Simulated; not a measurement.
## LiF (Fm-3m): F_i (8-fold void), q = 0

How does the lattice of LiF (Fm-3m) respond to F_i (8-fold void) at charge 0, and which states lie at the filling edge? The model is a cell of 54 host atoms with 1 F put in.

Main program and level: unnamed code; plane-wave PAW DFT, PBEsol and HSE06; relaxation and single points of a defect supercell.

## (1) Starting point

The cell holds 55 atoms: 27 Li and 28 F. Cell: a = 8.499 Å, b = 8.499 Å, c = 8.499 Å, α = 60.0°, β = 60.0°, γ = 60.0°. It derives from LiF (space group Fm-3m). Nearest the centre at fractional (0.083, 0.750, 0.750): F55 at 0.00 Å, Li17 at 1.73 Å, F54 at 1.73 Å, F16 at 1.73 Å, F12 at 1.73 Å, Li5 at 1.73 Å, Li13 at 1.73 Å, Li35 at 1.73 Å.

Structure file:

```xyz
55
Lattice="0.0000 6.0099 6.0099 6.0099 0.0000 6.0099 6.0099 6.0099 0.0000" Properties=species:S:1:pos:R:3 pbc="T T T"
Li    0.0000    0.0000    0.0000
F     2.0033    2.0033    2.0033
Li    2.0033    2.0033    0.0000
F     4.0066    4.0066    2.0033
Li    4.0066    4.0066    0.0000
F     6.0099    6.0099    2.0033
Li    2.0033    0.0000    2.0033
F     4.0066    2.0033    4.0066
Li    4.0066    2.0033    2.0033
F     6.0099    4.0066    4.0066
Li    6.0099    4.0066    2.0033
F     8.0132    6.0099    4.0066
Li    4.0066    0.0000    4.0066
F     6.0099    2.0033    6.0099
Li    6.0099    2.0033    4.0066
F     8.0132    4.0066    6.0099
Li    8.0132    4.0066    4.0066
F    10.0165    6.0099    6.0099
Li    0.0000    2.0033    2.0033
F     2.0033    4.0066    4.0066
Li    2.0033    4.0066    2.0033
F     4.0066    6.0099    4.0066
Li    4.0066    6.0099    2.0033
F     6.0099    8.0132    4.0066
Li    2.0033    2.0033    4.0066
F     4.0066    4.0066    6.0099
Li    4.0066    4.0066    4.0066
F     6.0099    6.0099    6.0099
Li    6.0099    6.0099    4.0066
F     8.0132    8.0132    6.0099
Li    4.0066    2.0033    6.0099
F     6.0099    4.0066    8.0132
Li    6.0099    4.0066    6.0099
F     8.0132    6.0099    8.0132
Li    8.0132    6.0099    6.0099
F    10.0165    8.0132    8.0132
Li    0.0000    4.0066    4.0066
F     2.0033    6.0099    6.0099
Li    2.0033    6.0099    4.0066
F     4.0066    8.0132    6.0099
Li    4.0066    8.0132    4.0066
F     6.0099   10.0165    6.0099
Li    2.0033    4.0066    6.0099
F     4.0066    6.0099    8.0132
Li    4.0066    6.0099    6.0099
F     6.0099    8.0132    8.0132
Li    6.0099    8.0132    6.0099
F     8.0132   10.0165    8.0132
Li    4.0066    4.0066    8.0132
F     6.0099    6.0099   10.0165
Li    6.0099    6.0099    8.0132
F     8.0132    8.0132   10.0165
Li    8.0132    8.0132    8.0132
F    10.0165   10.0165   10.0165
F     9.0148    5.0082    5.0082
```

The host's dielectric constants go in as inputs: 2.09 for the electrons alone, 9.46 with the ions, from a response run on this crystal (DFPT, PBEsol) at that run's own cell.

The cell's shortest repeat is 8.5 Å.

The run is spin-polarised, with the moment locked to 1 μB.

## (2) Geometry, PBEsol

Each atom starts 0.05 Å or so off its site in a random direction: a symmetric start keeps its symmetry, and would miss off-centre moves and Jahn–Teller distortions. Forces are taken at one point at (¼, ¼, ¼). The electron count is odd, so at least one spin is unpaired; this run locks the moment at 1 μB.

File q0_M1.relax/input.yaml:

```yaml
crystal:
  lattice:
    - [0.0, 2.00329385, 2.00329385]
    - [2.00329385, 0.0, 2.00329385]
    - [2.00329385, 2.00329385, 0.0]
  atoms:
    - { symbol: Li, position: [0.0, 0.0, 0.0] }
    - { symbol: F, position: [0.5, 0.5, 0.5] }
  supercell: [3, 3, 3]
  defects: [{ interstitial: { symbol: F, position: [0.083333, 0.75, 0.75] } }]
basis:
  ecutwfc: 420
  xc_grid: 2
hamiltonian:
  xc: pbesol
  pseudopotentials: { kind: paw, paw: { folder: soft_1 }, xc_functional: pbe }
kpoints:
  mp_grid: { grid: [1, 1, 1], shift: [0.25, 0.25, 0.25] }
magnetization:
  spin_polarized: true
  initial_magnetization: 1
  spin_locking: { lock_magnetization: hard }
scf:
  occupations: { method: fixed }
  max_iter: 60
output:
  forces: true
  charged_corrections:
    epsilon: 2.09
    static_epsilon: 9.46
    defect_position: [0.083333, 0.75, 0.75]
relax:
  f_tol: 0.02
  max_steps: 60
  random_displacement: { amplitude: 0.05, seed: 910 }
checkpoint:
  write: "../q0_M1.relax.run"
  compress: false
  write_wavefunctions: true
  write_every: 100000
```

Run with:

```sh
> dft run input.yaml --threads 4 --pin off --max-ram 14131MiB --backend cpu --events-out ev --progress --plain --runs-dir out
```

Numbers of over 12 decimals in the logs are rounded to 6 here.

The log of the run:

```text
[... repeated set-up lines and file paths are left out, and long positions are rounded to six places ...]
Engine: dft, aarch64-unknown-linux-gnu
Pseudopotentials: kind: paw
Pseudopotential: Li, paw, valence charge 3, recommended cutoff 420 eV (normal), soft_1/Li.paw
Pseudopotential: F, paw, valence charge 7, recommended cutoff 420 eV (normal), soft_1/F.paw
Functional definition: PBEsol
  exchange = pbesol_x
  correlation = pbesol_c
Crystal: 55 atoms, lattice volume = 434.138 Å³
Basis set: ecut = 420 eV, 8441 PW (Γ), exchange–correlation on 120×120×120 points (8 copies of the dense FFT grid, shifted against one another)
Bands: 194, of which v1, the nominal top of the filled ones, is band 139 counted from 1 (138 counted from 0)
Symmetry: 1 space group operations
k-points: 1
Non-local potential: Li, projectors of the file, l = 0: 3, l = 1: 2, l = 2: 1
Non-local potential: F, projectors of the file, l = 0: 2, l = 1: 2, l = 2: 1
PAW form: soft (Blöchl's): semilocal exchange-correlation on the pseudo side does not see the compensation charge
PAW frozen core: F, regenerated for the run's functional, and the local potential with it (the file was generated under x = pbe(κ = 0.804, μ = 0.219515), c = pbe(β = 0.066725))
PAW one-centre angular grid: Li, 110 points (default); XC on 64 Gauss nodes
PAW one-centre angular grid: F, 110 points (default); XC on 64 Gauss nodes
Initial density: superposition of atomic densities (chi_scale 0.1, normalization cell, long waves kept (reshape's long-wave potential 0.30 eV rms))
Starting moments: Σ|m| = 1 μB on 55 of 55 sites
Initial wavefunctions: pseudopotential atomic-orbital guess
Functional: x = pbesol(κ = 0.804, μ = 0.123457), c = pbesol(β = 0.046)
SCF iter   1: F=—  HF=-27963.868599 eV  |F-HF|=—  |Δ(HF+E_count)|=         —  Δρ=4.13e-2 (↑3.15e-2 ↓4.13e-2)  dr2=1.12e1  dr2_m=1.02e0  M=1.000 μB ∫|m|=1.046 μB  β_m=0.30  ethr=3.10e-3  ⟨swp⟩=5.0  Hψ=1277  notcnv=0  defer=92
preconditioner: auto → Resta (q_TF=auto, 2.531 Å⁻¹)  ε∞=2.8  [insulator: Δε(μ)=0.489 eV  Ē_g=19.648 eV  n_scr=112 (ndim 8)  ℏωp=26.6 eV  f_vac=0.000  ε∞_Penn≈2.8]
spin=Collinear: Resta preconditioning applied to the charge; magnetization (m = ρ↑ − ρ↓) channel mixes plain (no charge-response kernel on spin).
SCF iter   2: F=—  HF=-27964.279674 eV  |F-HF|=—  |Δ(HF+E_count)|=   4.11e-1  Δρ=2.84e-2 (↑2.26e-2 ↓2.84e-2)  dr2=5.11e0  dr2_m=5.55e-1  M=1.000 μB ∫|m|=1.049 μB  β_m=0.58  ethr=3.10e-3  ⟨swp⟩=2.0  Hψ=493  notcnv=0  defer=106
SCF iter   3: F=—  HF=-27965.810700 eV  |F-HF|=—  |Δ(HF+E_count)|=    1.53e0  Δρ=1.73e-2 (↑7.68e-3 ↓1.73e-2)  dr2=1.42e0  dr2_m=1.86e-1  M=1.000 μB ∫|m|=1.061 μB  β_m=0.54  ethr=1.84e-3  ⟨swp⟩=2.0  Hψ=556  notcnv=0  defer=99
SCF iter   4: F=—  HF=-27965.688506 eV  |F-HF|=—  |Δ(HF+E_count)|=   1.22e-1  Δρ=8.95e-3 (↑2.64e-3 ↓8.95e-3)  dr2=2.79e-1  dr2_m=5.98e-2  M=1.000 μB ∫|m|=1.070 μB  β_m=0.46  ethr=5.14e-4  ⟨swp⟩=2.5  Hψ=632  notcnv=0  defer=107
SCF iter   5: F=—  HF=-27965.674812 eV  |F-HF|=—  |Δ(HF+E_count)|=   1.37e-2  Δρ=3.40e-3 (↑1.16e-3 ↓3.40e-3)  dr2=3.23e-2  dr2_m=9.85e-3  M=1.000 μB ∫|m|=1.069 μB  β_m=0.49  ethr=1.01e-4  ⟨swp⟩=2.0  Hψ=520  notcnv=0  defer=107
SCF iter   6: F=—  HF=-27965.681728 eV  |F-HF|=—  |Δ(HF+E_count)|=   6.92e-3  Δρ=1.54e-3 (↑6.88e-4 ↓1.54e-3)  dr2=8.27e-3  dr2_m=2.02e-3  M=1.000 μB ∫|m|=1.069 μB  β_m=0.65  ethr=1.17e-5  ⟨swp⟩=2.0  Hψ=494  notcnv=0  defer=107
SCF iter   7: F=—  HF=-27965.686965 eV  |F-HF|=—  |Δ(HF+E_count)|=   5.24e-3  Δρ=4.80e-4 (↑2.28e-4 ↓4.80e-4)  dr2=9.16e-4  dr2_m=1.53e-4  M=1.000 μB ∫|m|=1.070 μB  β_m=0.60  ethr=2.99e-6  ⟨swp⟩=2.0  Hψ=603  notcnv=0  defer=107
SCF iter   8: F=—  HF=-27965.687123 eV  |F-HF|=—  |Δ(HF+E_count)|=   1.58e-4  Δρ=4.09e-4 (↑6.49e-5 ↓4.09e-4)  dr2=3.18e-4  dr2_m=1.52e-4  M=1.000 μB ∫|m|=1.070 μB  β_m=0.66  ethr=3.31e-7  ⟨swp⟩=2.0  Hψ=518  notcnv=0  defer=107
SCF iter   9: F=—  HF=-27965.687137 eV  |F-HF|=—  |Δ(HF+E_count)|=   1.35e-5  Δρ=2.72e-4 (↑3.42e-5 ↓2.72e-4)  dr2=1.62e-4  dr2_m=6.75e-5  M=1.000 μB ∫|m|=1.070 μB  β_m=0.76  ethr=1.15e-7  ⟨swp⟩=2.0  Hψ=491  notcnv=0  defer=107
SCF iter  10: F=—  HF=-27965.687129 eV  |F-HF|=—  |Δ(HF+E_count)|=   7.72e-6  Δρ=3.18e-5 (↑1.37e-5 ↓3.18e-5)  dr2=3.91e-6  dr2_m=8.25e-7  M=1.000 μB ∫|m|=1.070 μB  β_m=0.66  ethr=3.61e-9  ⟨swp⟩=2.0  Hψ=1081  notcnv=0
SCF iter  11: F=-27965.687128 eV  HF=-27965.687128 eV  |F-HF|=1.79e-8  |Δ(HF+E_count)|=   5.78e-7  Δρ=9.96e-6 (↑3.54e-6 ↓9.96e-6)  dr2=2.01e-7  dr2_m=9.99e-8  M=1.000 μB ∫|m|=1.070 μB  ethr=1.41e-9  ⟨swp⟩=3.0  Hψ=840  notcnv=0
SCF 1 converged in 11 iterations: F = -27965.687128 eV  dr2 = 2.01e-7
  greatest PAW one-centre occupation: 1.000 electrons in one spin orbital (limit 2), on the Li atom at site 4 (counted from 0), in its partial waves of l = 0
relax step   1: F+E_penalty+E_count = -27965.68712832 eV  Δ(F+E_penalty+E_count) = +0.000e0 eV  max|allowed force component| = 5.738e0 eV/Å  Δτ_max = 0.0000 Å  (11 SCF iters, dr2 threshold 1.00e-5 eV, accepted)
[... the SCF cycles and remarks between the steps are left out from here to the last step ...]
relax step   2: F+E_penalty+E_count = -27970.02441426 eV  Δ(F+E_penalty+E_count) = -4.337e0 eV  max|allowed force component| = 2.405e0 eV/Å  Δτ_max = 0.1952 Å  (8 SCF iters, dr2 threshold 1.00e-4 eV, accepted)
relax step   3: F+E_penalty+E_count = -27971.45095992 eV  Δ(F+E_penalty+E_count) = -1.427e0 eV  max|allowed force component| = 1.844e0 eV/Å  Δτ_max = 0.2000 Å  (7 SCF iters, dr2 threshold 1.00e-4 eV, accepted)
relax step   4: F+E_penalty+E_count = -27972.19396816 eV  Δ(F+E_penalty+E_count) = -7.430e-1 eV  max|allowed force component| = 1.084e0 eV/Å  Δτ_max = 0.1948 Å  (7 SCF iters, dr2 threshold 1.00e-4 eV, accepted)
relax step   5: F+E_penalty+E_count = -27972.42717642 eV  Δ(F+E_penalty+E_count) = -2.332e-1 eV  max|allowed force component| = 3.817e-1 eV/Å  Δτ_max = 0.2000 Å  (6 SCF iters, dr2 threshold 1.00e-4 eV, accepted)
relax step   6: F+E_penalty+E_count = -27972.50508218 eV  Δ(F+E_penalty+E_count) = -7.791e-2 eV  max|allowed force component| = 1.212e-1 eV/Å  Δτ_max = 0.2000 Å  (8 SCF iters, dr2 threshold 1.81e-5 eV, accepted)
relax step   7: F+E_penalty+E_count = -27972.57757575 eV  Δ(F+E_penalty+E_count) = -7.249e-2 eV  max|allowed force component| = 2.135e-1 eV/Å  Δτ_max = 0.2000 Å  (9 SCF iters, dr2 threshold 1.48e-6 eV, accepted)
relax step   8: F+E_penalty+E_count = -27972.65741230 eV  Δ(F+E_penalty+E_count) = -7.984e-2 eV  max|allowed force component| = 1.489e-1 eV/Å  Δτ_max = 0.2000 Å  (8 SCF iters, dr2 threshold 4.59e-6 eV, accepted)
relax step   9: F+E_penalty+E_count = -27972.68096682 eV  Δ(F+E_penalty+E_count) = -2.355e-2 eV  max|allowed force component| = 2.304e-2 eV/Å  Δτ_max = 0.1092 Å  (7 SCF iters, dr2 threshold 1.08e-5 eV, accepted)
SCF iter   1: F=—  HF=-27972.679991 eV  |F-HF|=—  |Δ(HF+E_count)|=         —  Δρ=1.08e-3 (↑6.14e-4 ↓1.08e-3)  dr2=1.99e-3  dr2_m=1.85e-3  M=1.000 μB ∫|m|=1.111 μB  β_m=0.30  ethr=6.33e-6  ⟨swp⟩=5.0  Hψ=755  notcnv=0  defer=107
SCF iter   2: F=—  HF=-27972.680708 eV  |F-HF|=—  |Δ(HF+E_count)|=   7.17e-4  Δρ=7.38e-4 (↑4.50e-4 ↓7.38e-4)  dr2=8.48e-4  dr2_m=9.16e-4  M=1.000 μB ∫|m|=1.111 μB  β_m=0.58  ethr=7.19e-7  ⟨swp⟩=2.0  Hψ=489  notcnv=0  defer=107
SCF iter   3: F=—  HF=-27972.681616 eV  |F-HF|=—  |Δ(HF+E_count)|=   9.07e-4  Δρ=3.57e-4 (↑1.49e-4 ↓3.57e-4)  dr2=6.64e-4  dr2_m=9.42e-5  M=1.000 μB ∫|m|=1.111 μB  β_m=0.49  ethr=3.06e-7  ⟨swp⟩=2.5  Hψ=573  notcnv=0  defer=93
SCF iter   4: F=—  HF=-27972.681535 eV  |F-HF|=—  |Δ(HF+E_count)|=   8.03e-5  Δρ=3.46e-5 (↑2.39e-5 ↓3.46e-5)  dr2=7.27e-6  dr2_m=6.99e-7  M=1.000 μB ∫|m|=1.110 μB  β_m=0.61  ethr=2.40e-7  ⟨swp⟩=2.0  Hψ=519  notcnv=0  defer=93
SCF iter   5: F=—  HF=-27972.682128 eV  |F-HF|=—  |Δ(HF+E_count)|=   5.93e-4  Δρ=1.90e-5 (↑1.14e-5 ↓1.90e-5)  dr2=2.34e-6  dr2_m=1.92e-7  M=1.000 μB ∫|m|=1.110 μB  β_m=0.63  ethr=2.62e-9  ⟨swp⟩=2.0  Hψ=518  notcnv=0  defer=93
SCF iter   6: F=—  HF=-27972.682129 eV  |F-HF|=—  |Δ(HF+E_count)|=   4.07e-7  Δρ=9.17e-6 (↑4.87e-6 ↓9.17e-6)  dr2=5.42e-7  dr2_m=3.95e-8  M=1.000 μB ∫|m|=1.111 μB  β_m=0.55  ethr=8.43e-10  ⟨swp⟩=2.0  Hψ=570  notcnv=0  defer=93
iter 7 did not close the SCF: its close was put off for a magnetic moment that had not settled (scf_convergence_deferred on its scf_iter line)
SCF iter   7: F=-27972.682129 eV  HF=-27972.682129 eV  |F-HF|=7.06e-9  |Δ(HF+E_count)|=   2.96e-8  Δρ=2.15e-6 (↑1.95e-6 ↓2.15e-6)  dr2=3.86e-8  dr2_m=2.80e-9  M=1.000 μB ∫|m|=1.110 μB  β_m=0.64  ethr=3.61e-11  ⟨swp⟩=2.0  Hψ=1191  notcnv=0
SCF iter   8: F=-27972.682129 eV  HF=-27972.682129 eV  |F-HF|=8.04e-10  |Δ(HF+E_count)|=   1.56e-8  Δρ=8.62e-7 (↑7.56e-7 ↓8.62e-7)  dr2=6.25e-9  dr2_m=3.86e-10  M=1.000 μB ∫|m|=1.110 μB  ethr=1.39e-11  ⟨swp⟩=1.0  Hψ=967  notcnv=0
SCF 10 converged in 8 iterations: F = -27972.682129 eV  dr2 = 6.25e-9
relax step  10: F+E_penalty+E_count = -27972.68212882 eV  Δ(F+E_penalty+E_count) = -1.162e-3 eV  max|allowed force component| = 5.025e-3 eV/Å  Δτ_max = 0.0150 Å  (8 SCF iters, accepted)
NSCF: frozen V_eff on 1 k-points
the band table was solved once a step of the walk had ended and its energy, with any forces and stress, was formed, with the checks that follow a solve (1834 applications of the Hamiltonian). They found nothing against the state; [...]
SCF converged after 8 iterations
Stability checked in part: among states of this total moment the steps that led to this state did not find it unstable. No probe was made; neither looks for a lower state of another moment (fixed_total_moment; see scf.lower_state_search)
Magnetization: 1.0000 μB (139.0000 up, 138.0000 down)
Absolute magnetization: 1.1121 μB (∫|ρ↑−ρ↓|, with the PAW one-centre terms)
Spin contamination: 0.0019 ħ² per cell (⟨S²⟩ above its minimum at these occupations)
Per-site moments (μB) at R_I (Å): [(-4.468086583370904e-6, 0.803677), (-0.000193342, 0.804048), (-1.6622023737921623e-6, 0.804048), [... 52 left out ...]
Free energy (F): -27972.682129 eV
Harris-Foulkes:  -27972.682129 eV  (|F-HF|=8.04e-10)
Internal energy: -27972.682129 eV  (E = F + TS)
E sigma→0 (E₀):  -27972.682129 eV
Fermi energy:    2.469286 (↑ 2.469286, ↓ 1.426153) eV
--- Per-component energies (eV) ---
  E_band       = -3139.962929
  E_kinetic    = 6028.657383
  E_local      = -17936.472803  (includes V_loc(G=0)·N_el)
  E_nonlocal   = 1931.433584
  E_hartree    = 6208.769365
  E_xc         = -2395.089287
  E_vxc        = -3094.219855  (∫ρ·V_xc dr)
  E_paw        = -6163.591900  (= ΣΔE_a)
  E_vpaw       = -2486.926755  (= ΣTr[D̂ρ^β])
  E_aug_tail   = 0.027112  (compensation charges beyond the density's cutoff)
  E_ewald      = -15647.603978
  E_core_change = 1.188395  (= ΣΔE_core)
  E_smearing   = -0.000000  (= −TS)
  E_closure    = 0.000000  (closes the sum)
  Σ components = -27972.682129   (vs F -27972.682129, Δ=0.00e0)
--- Forces (eV/Å), atoms counted from 1 ---
  atom   1  Li    -0.00018348     0.00096596    -0.00014123
  atom   2  F     -0.00049768    -0.00053351     0.00088875
  [... 2 atoms left out ...]
  atom   5  Li    -0.00064938     0.00141782     0.00234644
  [... 6 atoms left out ...]
  atom  12  F      0.00068711    -0.00122411     0.00096478
  atom  13  Li     0.00248706     0.00324257     0.00242502
  [... 2 atoms left out ...]
  atom  16  F      0.00167553     0.00047796    -0.00110833
  atom  17  Li    -0.00244191    -0.00319640     0.00132510
  atom  18  F     -0.00011235    -0.00250427    -0.00145553
  [... 16 atoms left out ...]
  atom  35  Li     0.00141200     0.00032648     0.00247857
  [... 12 atoms left out ...]
  atom  48  F     -0.00043074    -0.00036253     0.00040086
  [... 5 atoms left out ...]
  atom  54  F     -0.00033834     0.00129764     0.00150769
  atom  55  F      0.00502454    -0.00391041    -0.00108955
  max |Σ_I F_I| component: 3.13e-5 eV/Å
--- Band table (eV) ---
  k-point 0 ↑: bands = ["-39.1480", "-39.1457", "-39.1397", "-39.0653", [... 186 left out ...] "19.1596", "19.2986", "19.3171", "19.5018"]
  k-point 0 ↓: bands = ["-39.1494", "-39.1472", "-39.1397", "-39.0653", [... 186 left out ...] "19.1602", "19.3075", "19.3253", "19.5057"]
--- Relaxed structure (10 steps of the walk, 10 accepted, 0 SCFs on fresh bases) ---
  F+E_penalty+E_count = -27972.68212882 eV   max|allowed force component| = 5.025e-3 eV/Å
  atoms:
    - { symbol: Li, position: [0.010198, -0.000261, -0.002707] }
    - { symbol: F, position: [0.170622, 0.163453, 0.169561] }
    [... 2 atoms left out ...]
    - { symbol: Li, position: [-0.005985, -0.013096, 0.676289] }
    [... 6 atoms left out ...]
    - { symbol: F, position: [0.189823, 0.479175, 0.832496] }
    - { symbol: Li, position: [0.016735, 0.652482, 0.023293] }
    [... 2 atoms left out ...]
    - { symbol: F, position: [0.175003, 0.828614, 0.493024] }
    - { symbol: Li, position: [0.016465, 0.652141, 0.641761] }
    - { symbol: F, position: [0.175121, 0.828532, 0.837472] }
    [... 16 atoms left out ...]
    - { symbol: Li, position: [0.336223, 0.661274, 0.668191] }
    [... 12 atoms left out ...]
    - { symbol: F, position: [0.840495, 0.493992, 0.827509] }
    [... 5 atoms left out ...]
    - { symbol: F, position: [0.707232, 0.961505, 0.832623] }
    - { symbol: F, position: [-0.066475, 0.735729, 0.832343] }
```

It took 79 s on 4 threads of Arm Neoverse V1, shared host; peak memory 1.2 GiB; 5.1 min of CPU time.

Relaxation path:

| step | energy less that of the first step (eV) | largest force component (eV/Å) |
| --- | --- | --- |
| 1 | 0.0000 | 5.7384 |
| 2 | -4.3373 | 2.4048 |
| 3 | -5.7638 | 1.8440 |
| 4 | -6.5068 | 1.0844 |
| 5 | -6.7400 | 0.3817 |
| 6 | -6.8180 | 0.1212 |
| 7 | -6.8904 | 0.2135 |
| 8 | -6.9703 | 0.1489 |
| 9 | -6.9938 | 0.0230 |
| 10 | -6.9950 | 0.0050 |

The atoms that moved most (Å, from the sites as typed, ahead of the random displacement, the mean shift of all atoms taken out):

| atom | dx | dy | dz | length |
| --- | --- | --- | --- | --- |
| F55 | 0.408 | -0.408 | -0.982 | 1.139 |
| F54 | 0.765 | -0.765 | 0.016 | 1.082 |
| F24 | 0.221 | -0.221 | 0.018 | 0.314 |
| Li37 | 0.223 | 0.196 | 0.023 | 0.298 |
| Li41 | -0.196 | -0.223 | 0.017 | 0.297 |
| Li17 | -0.238 | -0.054 | 0.016 | 0.244 |
| Li13 | 0.054 | 0.238 | 0.019 | 0.244 |
| F12 | -0.131 | 0.131 | 0.018 | 0.186 |

The largest force component ends at 0.0050 eV/Å, within the tolerance of 0.02 eV/Å. The energy fell by 7.00 eV, counted from the randomly displaced start.

Neighbours of F55 at the end:

| atom | distance (Å) |
| --- | --- |
| Li17 | 1.770 |
| Li13 | 1.770 |
| F54 | 1.921 |
| Li5 | 2.041 |
| Li49 | 2.042 |
| F12 | 2.179 |
| F16 | 2.565 |
| F18 | 2.566 |
| F44 | 2.566 |
| F48 | 2.567 |

(Continued in part 2 of 3.)

[Logs are printed without paths, hosts, clocks, repeated set-up lines and the standing remarks that a program may print on its own settings, such as how far it seeks lower states.]

[Hosts, paths, dates, database ids (printed as entryN), source tags and the programs' standing remarks are cut or masked in the printed files.]

[A defect's name tells the site on which it was built; relaxed atoms can leave that site.]

[For some hosts the program warned that the k-mesh of the response run may be too coarse for force constants and the static dielectric constant; such warnings are not shown here.]
